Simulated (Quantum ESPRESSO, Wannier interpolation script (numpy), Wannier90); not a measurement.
# Ni: anisotropy of the anomalous Hall effect, part 2 of 2

The moments of Ni are set along different axes. Does the Hall vector follow them, and does its size change?

Quantum ESPRESSO and Wannier90; PBE, plane waves, spinors with spin–orbit coupling; Wannier interpolation.

So far. Step 6 (Sums over the zone): On the meshes from coarse to fine the spin Hall component z:xy at 100 K reads 1368, 1349 and 1365 (hbar/e) S/cm. The last step changes it by about 1 %, so at the Fermi energy the sum has settled for this model.

**7. Self-consistent run, Quantum ESPRESSO**

Level of this step: PBE plane-wave DFT on spinors with spin-orbit coupling, PseudoDojo norm-conserving fully relativistic potentials (Quantum ESPRESSO).

The moments are set along another axis, and the chain is run anew.

Starting order: parallel moments, majority spin along (0.58, 0.58, 0.58).

File scf.in:

```
&control
  calculation = 'scf', prefix = 'w', outdir = './tmp', pseudo_dir = './pseudo'
/
&system
  ibrav = 0, nat = 1, ntyp = 1
  ecutwfc = 83
  occupations = 'smearing', smearing = 'fd', degauss = 0.003675
  nbnd = 29
  noncolin = .true., lspinorb = .true.
  starting_magnetization(1) = 0.083, angle1(1) = 54.7356, angle2(1) = 45.0000
/
&electrons
  conv_thr = 1e-09, mixing_beta = 0.4, mixing_mode = 'plain', electron_maxstep = 100
/
CELL_PARAMETERS angstrom
 0.00000000 1.76193500 1.76193500
 1.76193500 0.00000000 1.76193500
 1.76193500 1.76193500 0.00000000
ATOMIC_SPECIES
 Ni 1.0 Ni.upf
ATOMIC_POSITIONS crystal
 Ni 0.00000000 0.00000000 0.00000000
K_POINTS automatic
 10 10 10 0 0 0
```

The run is started by

```bash
$ OMP_NUM_THREADS=1 mpirun -n 4 pw.x -nk 4 -in scf.in > scf.out
```

Log:

```text
[excerpt: banner, timings and solver notes left out]
[banner, memory and clock lines left out]
     bravais-lattice index     =            0
     lattice parameter (alat)  =       4.7087  a.u.
     unit-cell volume          =      73.8238 (a.u.)^3
     number of atoms/cell      =            1
     number of atomic types    =            1
     number of electrons       =        18.00
[...]
xc contribution           =     -42.83861192 Ry
     ewald contribution        =    -223.07584162 Ry
     total magnetization       =     0.42     0.42     0.42 Bohr mag/cell
     absolute magnetization    =     0.82 Bohr mag/cell
     convergence has been achieved in  11 iterations
     XML data file, charge density, pseudopotentials, collected wavefunctions
                                        0.00s GPU  (    1141 calls)
                                        0.00s GPU  (    1141 calls)
[key lines of the parts left out:]
!    total energy              =    -335.53391370 Ry
the Fermi energy is    18.5048 ev
```

Wall time 22 s (4 MPI ranks of Intel Xeon Platinum 8488C (Sapphire Rapids), shared host).

Numbers from this step:

- Fermi energy: 18.50 eV
- magnetization: 0.42, 0.42, 0.42 μB
- absolute magnetization: 0.82 μB

The run ends ferromagnetic, in the typed pattern.

**8. Wannier90**

Wannier90 is run for this member, with no localisation steps.

File w.win:

```
num_wann = 18
num_bands = 38
exclude_bands = 1-8
dis_win_max = 59.91
dis_froz_max = 21.5
dis_num_iter = 100
dis_conv_tol = 1e-7
dis_mix_ratio = 0.8
num_iter = 0
conv_tol = 1e-6
conv_window = 4
num_print_cycles = 50
guiding_centres = true
spinors = true
spn_formatted = true
write_u_matrices = true
begin projections
f=0.000000,0.000000,0.000000:s;p;d
end projections
begin unit_cell_cart
ang
 0.00000000 1.76193500 1.76193500
 1.76193500 0.00000000 1.76193500
 1.76193500 1.76193500 0.00000000
end unit_cell_cart
begin atoms_frac
Ni 0.00000000 0.00000000 0.00000000
end atoms_frac
mp_grid = 7 7 7
begin kpoints
 0.0000000000 0.0000000000 0.0000000000
 0.0000000000 0.0000000000 0.1428571429
 0.0000000000 0.0000000000 0.2857142857
 ... (the rest of the uniform mesh)
end kpoints
```

The run is started by

```bash
$ OMP_NUM_THREADS=1 mpirun -n 4 wannier90.x w > wannier90.out
```

Log:

```text
[excerpt: banners, tables of k-points and intermediate centres left out]
                                    SYSTEM
                                    ------
                              Lattice Vectors (Ang)
                    a_1     0.000000   1.761935   1.761935
                    a_2     1.761935   0.000000   1.761935
                    a_3     1.761935   1.761935   0.000000
                   Unit Cell Volume:      10.93955  (Ang^3)
                        Reciprocal-Space Vectors (Ang^-1)
                    b_1    -1.783035   1.783035   1.783035
[...]
 All done: wannier90 exiting
```

Read from the output:

```yaml
gauge_invariant_spread: 10.50 Å²
diagonal_spread: 4.12e-5 Å²
off_diagonal_spread: 9.628 Å²
total_spread: 20.13 Å²
```

Interpolated by postw90 (geninterp) along a path through the zone, the model misses the run's bands near the Fermi energy by 18 meV r.m.s. (182 meV at most).

**9. Berry-phase sums**

The same sums are made on Wannier90's model.

File berry.in:

```
seed = w
model = wannier90
reduce_mesh = true
fermi_energy = 18.50483
temperature = 100
threads = 4
electrons = 10
moments = 0.441 0.441 0.441
meshes = 49 49 49  105 105 105  154 154 154
outer_window = 9.16 59.91
frozen_window = 9.16 21.5
l_leaves_out = 2  # p shells of the metals
broadening = 0.05
plane = -0.0 -0.5 -0.5  0 1 0  0 0 1
plane_points = 61
node_window = 0.2
node_mesh = 14
```

The run is started by

```bash
$ python berry.py berry.in
```

Log:

```text
Wannier interpolation of Berry-phase quantities

 bands 38, functions 18, k-points 343 (7 7 7), neighbours 8
 states in the outer window: 22 to 36; frozen: 10 to 12
 subspace: Omega_I = 10.5009 A^2 [...]; least singular value of the projections 2.44e-01; [...]; share on the trial orbitals 0.9724
 total spread 20.1291 A^2
   n      centre (A)                     spread (A^2)
   1    0.0000    0.0000    0.0000     1.8531
   2    0.0000    0.0000    0.0000     1.8593
   3    0.0000    0.0000    0.0000     1.9068
   4    0.0000    0.0000    0.0000     1.9139
   5    0.0000    0.0000    0.0000     1.9068
   6    0.0000    0.0000    0.0000     1.9139
[...]
sums are averaged over 12 operations of the point group (6 with time reversal)
 Fermi level of the model for 10 electrons at 100 K: 18.5223 eV (+17 meV from the typed one)
 model ready after 13 s

 anomalous Hall conductivity at the Fermi level (S/cm)
   mesh            T = 0: yz          zx          xy    |  T: yz          zx          xy       seconds   points summed
   49   49   49       1330.7      1330.7      1330.7  |      1298.4      1298.4      1298.4      19.0    117649
  105  105  105       1314.3      1314.3      1314.3  |      1266.6      1266.6      1266.6      17.8    117992
  154  154  154       1265.7      1265.7      1265.7  |      1264.5      1264.5      1264.5      53.6    351232
 mesh 49 49 49: spin Hall z:xy x:yz y:zx    1681.1    1681.1    1681.1; orbital    1389.6    1389.6    1389.6; Nernst   1.324   1.324   1.324
 mesh 105 105 105: spin Hall z:xy x:yz y:zx    1688.4    1688.4    1688.4; orbital    1403.1    1403.1    1403.1; Nernst   1.714   1.714   1.714
 mesh 154 154 154: spin Hall z:xy x:yz y:zx    1684.8    1684.8    1684.8; orbital    1400.6    1400.6    1400.6; Nernst   1.311   1.311   1.311
 largest part removed by the averaging on the shifted mesh 49 49 49 (noise of model and mesh): ahc 54, shc 74, ohc 120

 at the Fermi level, T = 100 K: states below 10.000, density of states 1.629 /eV a cell
 anomalous Nernst conductivity yz zx xy (A/(m K)):     1.311     1.311     1.311
 plasma energies xx yy zz (eV):    6.672    6.672    6.672
 spin moment of the model (muB):    0.386    0.386    0.386
 orbital moment about the atoms (muB):   0.0329   0.0329   0.0329
 spin Hall conductivity ((hbar/e) S/cm); rows current, columns field
   x         0.0     -227.0      227.0
           332.9      105.8     1684.8
          -332.9    -1684.8     -105.8
   y      -105.8     -332.9    -1684.8
           227.0        0.0     -227.0
          1684.8      332.9      105.8
   z       105.8     1684.8      332.9
         -1684.8     -105.8     -332.9
          -227.0      227.0        0.0
 orbital (atom-centred) Hall conductivity ((hbar/e) S/cm); rows current, columns field
   x         0.0        9.7       -9.7
            10.3      -35.3     1400.6
           -10.3    -1400.6       35.3
   y        35.3      -10.3    -1400.6
            -9.7        0.0        9.7
          1400.6       10.3      -35.3
   z       -35.3     1400.6       10.3
         -1400.6       35.3      -10.3
             9.7       -9.7        0.0
[...]
curvature map on 61 x 61 points: largest |Omega| x y z (A^2)     8728.0    36325.7    36325.7

 touching points of neighbouring bands within 0.2 eV: 27 found (7 s; the search isn't exhaustive)
    k (fractional)              lower band  E-EF (eV)  Chern number
  -0.3666  -0.0001  -0.1022       11      -0.032 line or unresolved
  -0.0001  -0.1022  -0.3666       11      -0.032 line or unresolved
  -0.0001  -0.3666  -0.1022       11      -0.032 line or unresolved
   0.1022   0.0001   0.3666       11      -0.032 line or unresolved
   0.0001   0.3666   0.1022       11      -0.032 line or unresolved
   0.3666   0.0001   0.1022       11      -0.032 line or unresolved
  -0.3664  -0.3664   0.0091       10      -0.044       -1
  -0.3664   0.0091  -0.3664       10      -0.044       -1
   0.0091  -0.3664  -0.3664       10      -0.044       -1
   0.3748   0.3748   0.0021       11       0.034       +1
   0.3748   0.0021   0.3748       11       0.034       +1
   0.0021   0.3748   0.3748       11       0.034       +1
  -0.4003  -0.3769  -0.0227        9      -0.043       +1
  -0.4003  -0.0227  -0.3769        9      -0.043       +1
  -0.3769  -0.0227  -0.4003        9      -0.043 line or unresolved
  -0.0227  -0.4003  -0.3769        9      -0.043       +1
  -0.0227  -0.3769  -0.4003        9      -0.043 line or unresolved
  -0.3769  -0.4003  -0.0227        9      -0.043       +1
  -0.3748  -0.0021  -0.3748       11       0.034       -1
  -0.0021  -0.3748  -0.3748       11       0.034       -1
  -0.3748  -0.3748  -0.0021       11       0.034       -1
  -0.1022  -0.3666  -0.0001       11      -0.032 line or unresolved
  -0.1022  -0.0001  -0.3666       11      -0.032 line or unresolved
   0.3666   0.1022   0.0001       11      -0.032 line or unresolved
   0.4784  -0.4776  -0.4776       10       0.148 line or unresolved
  -0.4776   0.4784  -0.4776       10       0.148 line or unresolved
  -0.4776  -0.4776   0.4784       10       0.148 line or unresolved

 done after 112 s
```

Elapsed: 1.9 min, on 4 threads; peak memory 0.38 GiB; 6.9 min of CPU time.

The model follows the run's bands within 1.5 eV of the Fermi energy to 18 meV r.m.s. and 182 meV at worst, inside the 50 and 400 meV that were set as limits.

On the meshes from coarse to fine the Hall conductivity along the spin axis at 100 K reads 2249, 2194 and 2190 S/cm. The last step changes it by under 1 %, so at the Fermi energy the sum has settled for this model.

T = 100 K, mesh [154, 154, 154]. Table of anomalous Hall conductivity, yz = zx = xy by shift of the Fermi energy, zero at the neutral filling:

```tsv
shift of the Fermi energy (eV)	anomalous Hall conductivity, yz = zx = xy (S/cm)
-1.50	-299
-1.35	-217
-1.20	-403
-1.05	-960
-0.95	-1205
-0.80	-1598
-0.65	-753
-0.50	-230
-0.35	3
-0.20	378
-0.05	1361
0.00	1264
0.05	993
0.20	754
0.35	425
0.50	156
0.65	107
0.80	78.9
0.95	60.7
1.05	51.9
1.20	41.9
1.35	34.5
1.50	28.8
```

**10. The runs together**

```tsv
run	Hall conductivity along the spin axis (S/cm)	miss along the path near the Fermi energy, r.m.s. (eV)	Hall vector (S/cm)
spin along (0.00, 0.00, 1.00)	2387	0.0177	(0, 0, 2387)
spin along (0.58, 0.58, 0.58)	2190	0.0179	(1264, 1264, 1264)
```

**11. What came out**

- Hall conductivity along the spin axis, spin along (0.00, 0.00, 1.00): 2387 S/cm
- Hall conductivity along the spin axis, spin along (0.58, 0.58, 0.58): 2190 S/cm

The part along the spin axis is 2387 and 2190 S/cm for the axes in turn, a spread of 8.3 % of the largest, against a last mesh step of up to 3.8 S/cm. The free energies of the axes agree within 0.05 meV a cell, too close to name an easy axis. Only the intrinsic part is computed; wherever there are carriers, scattering adds side-jump and skew parts of either sign. The typed magnetic state was kept.

Computed beside measured (counted along the magnetisation):

```tsv
run	computed (S/cm)	measured	ratio
spin along (0.00, 0.00, 1.00)	-2387	-646	3.70
spin along (0.58, 0.58, 0.58)	-2190	-646	3.39
```

Verdict: The last run gives 3.39 of the measured value, a clear miss. The cited paper computes -2203 S/cm itself, close to the value here, so the miss is not peculiar to this run. The direction of the moments in the measurement isn't matched here. Measured values hold side-jump and skew-scattering parts, disorder and temperature, and differ between samples; the intrinsic part is sensitive to where the functional puts states near the Fermi energy.

[Logs and program files are shortened in this print: banners, set-up blocks, solver, clock and traceback lines can be left out without a mark of their own.]

[Logs are printed without paths, hosts, clocks, repeated set-up lines and the standing remarks that a program may print on its own settings, such as how far it seeks lower states.]

[Hosts, paths, dates, database ids (printed as entryN), source tags and the programs' standing remarks are cut or masked in the printed files.]

[Where a cell is said to come from a database of computed structures, the database is the Materials Project.]

[Lattice constants of own cells that a recipe calls measured were typed without a cited source.]

[This study's Quantum ESPRESSO runs used version 7.5.]
